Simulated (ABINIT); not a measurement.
## InAs (F-43m): zone-centre phonons

The structure is cubic, space group F-43m (No. 216). The conventional cell has a = 5.920 Å, b = 5.920 Å, c = 5.920 Å, α = 90.00°, β = 90.00°, γ = 90.00°. Nearest to In lie 4 As at 2.56 Å. Nearest to As lie 4 In at 2.56 Å. Farther neighbours are not listed.

```xyz
2
Lattice="-2.9598 0.0000 2.9598 0.0000 2.9598 2.9598 -2.9598 2.9598 0.0000" Properties=species:S:1:pos:R:3 pbc="T T T"
In    0.0000    0.0000    0.0000
As   -1.4799    1.4799    1.4799
```

| Quantity | Value |
| --- | --- |
| method | DFT LDA, scalar-relativistic, plane waves, HGH norm-conserving pseudopotentials |
| program | ABINIT 10.8.3 |
| settings of one run | cutoff 20 Ha, 12×12×12 k-mesh, nonlocal form Legendre, Gaussian occupations, smearing width 0.01 Ha, q point (0, 0, 0), tolvrs 1.00e-10 |
| notes | The database entry behind the starting cell differs from later determinations by our own check (about 0.4 % short). The program’s warnings: Pseudopotential file pspxc: 1, not equal TO input ixc: 7 
. These are harmonic frequencies at zero temperature: anharmonic shifts and linewidths and thermal expansion are left out. The HGH files keep few electrons and have no core correction, which is cheap but rough for As and In. In a metal the frequencies hang on the k mesh and the smearing, most of all near Kohn anomalies. |
| space group after relaxation | F-43m |
| volume per atom | 25.9 Å³ |
| gap on the k-mesh | 0.216 eV |
| highest optical zone-centre mode (no LO-TO term) | 219.6 cm⁻¹ |
| imaginary optical modes at the zone centre (no q mesh in this session) | none |

At the LDA level the optical modes of InAs (F-43m) at the zone centre lie at 220 cm⁻¹. A gap of 0.22 eV stands on the final mesh although smearing was kept, so ε∞, Born charges and the LO-TO term are missing.

Wall times in the study that this comes from, which may hold more runs than are used here (ABINIT, LDA, InAs, 2 atoms), on shared hosts:

| run | k-mesh | cutoff | hardware | runs | wall time |
| --- | --- | --- | --- | --- | --- |
| single point | 6×6×6 | 20 Ha | 4 MPI ranks of Arm Neoverse V1 | 1 | 2.5 s |
| relax cell and atoms | 10×10×10 | 26 Ha | 4 MPI ranks of Arm Neoverse V1 | 1 | 49 s |
| single point | 12×12×12 | 20 Ha | 4 MPI ranks of Arm Neoverse V1 | 1 | 7.2 s |
| zone-centre linear response | 12×12×12 | 20 Ha | 4 MPI ranks of Arm Neoverse V1 | 1 | 64 s |
| zone-centre analysis | 12×12×12 | 20 Ha | 1 thread of Arm Neoverse V1 | 2 | 0.5 s each |

Each time is that of one step. Some steps read the files of earlier runs, which need not all be listed here.

[Host names and launcher messages were left out of these logs when they were recorded.]

[Logs are printed without paths, hosts, clocks, repeated set-up lines and the standing remarks that a program may print on its own settings, such as how far it seeks lower states.]

[Hosts, paths, dates, database ids (printed as entryN), source tags and the programs' standing remarks are cut or masked in the printed files.]
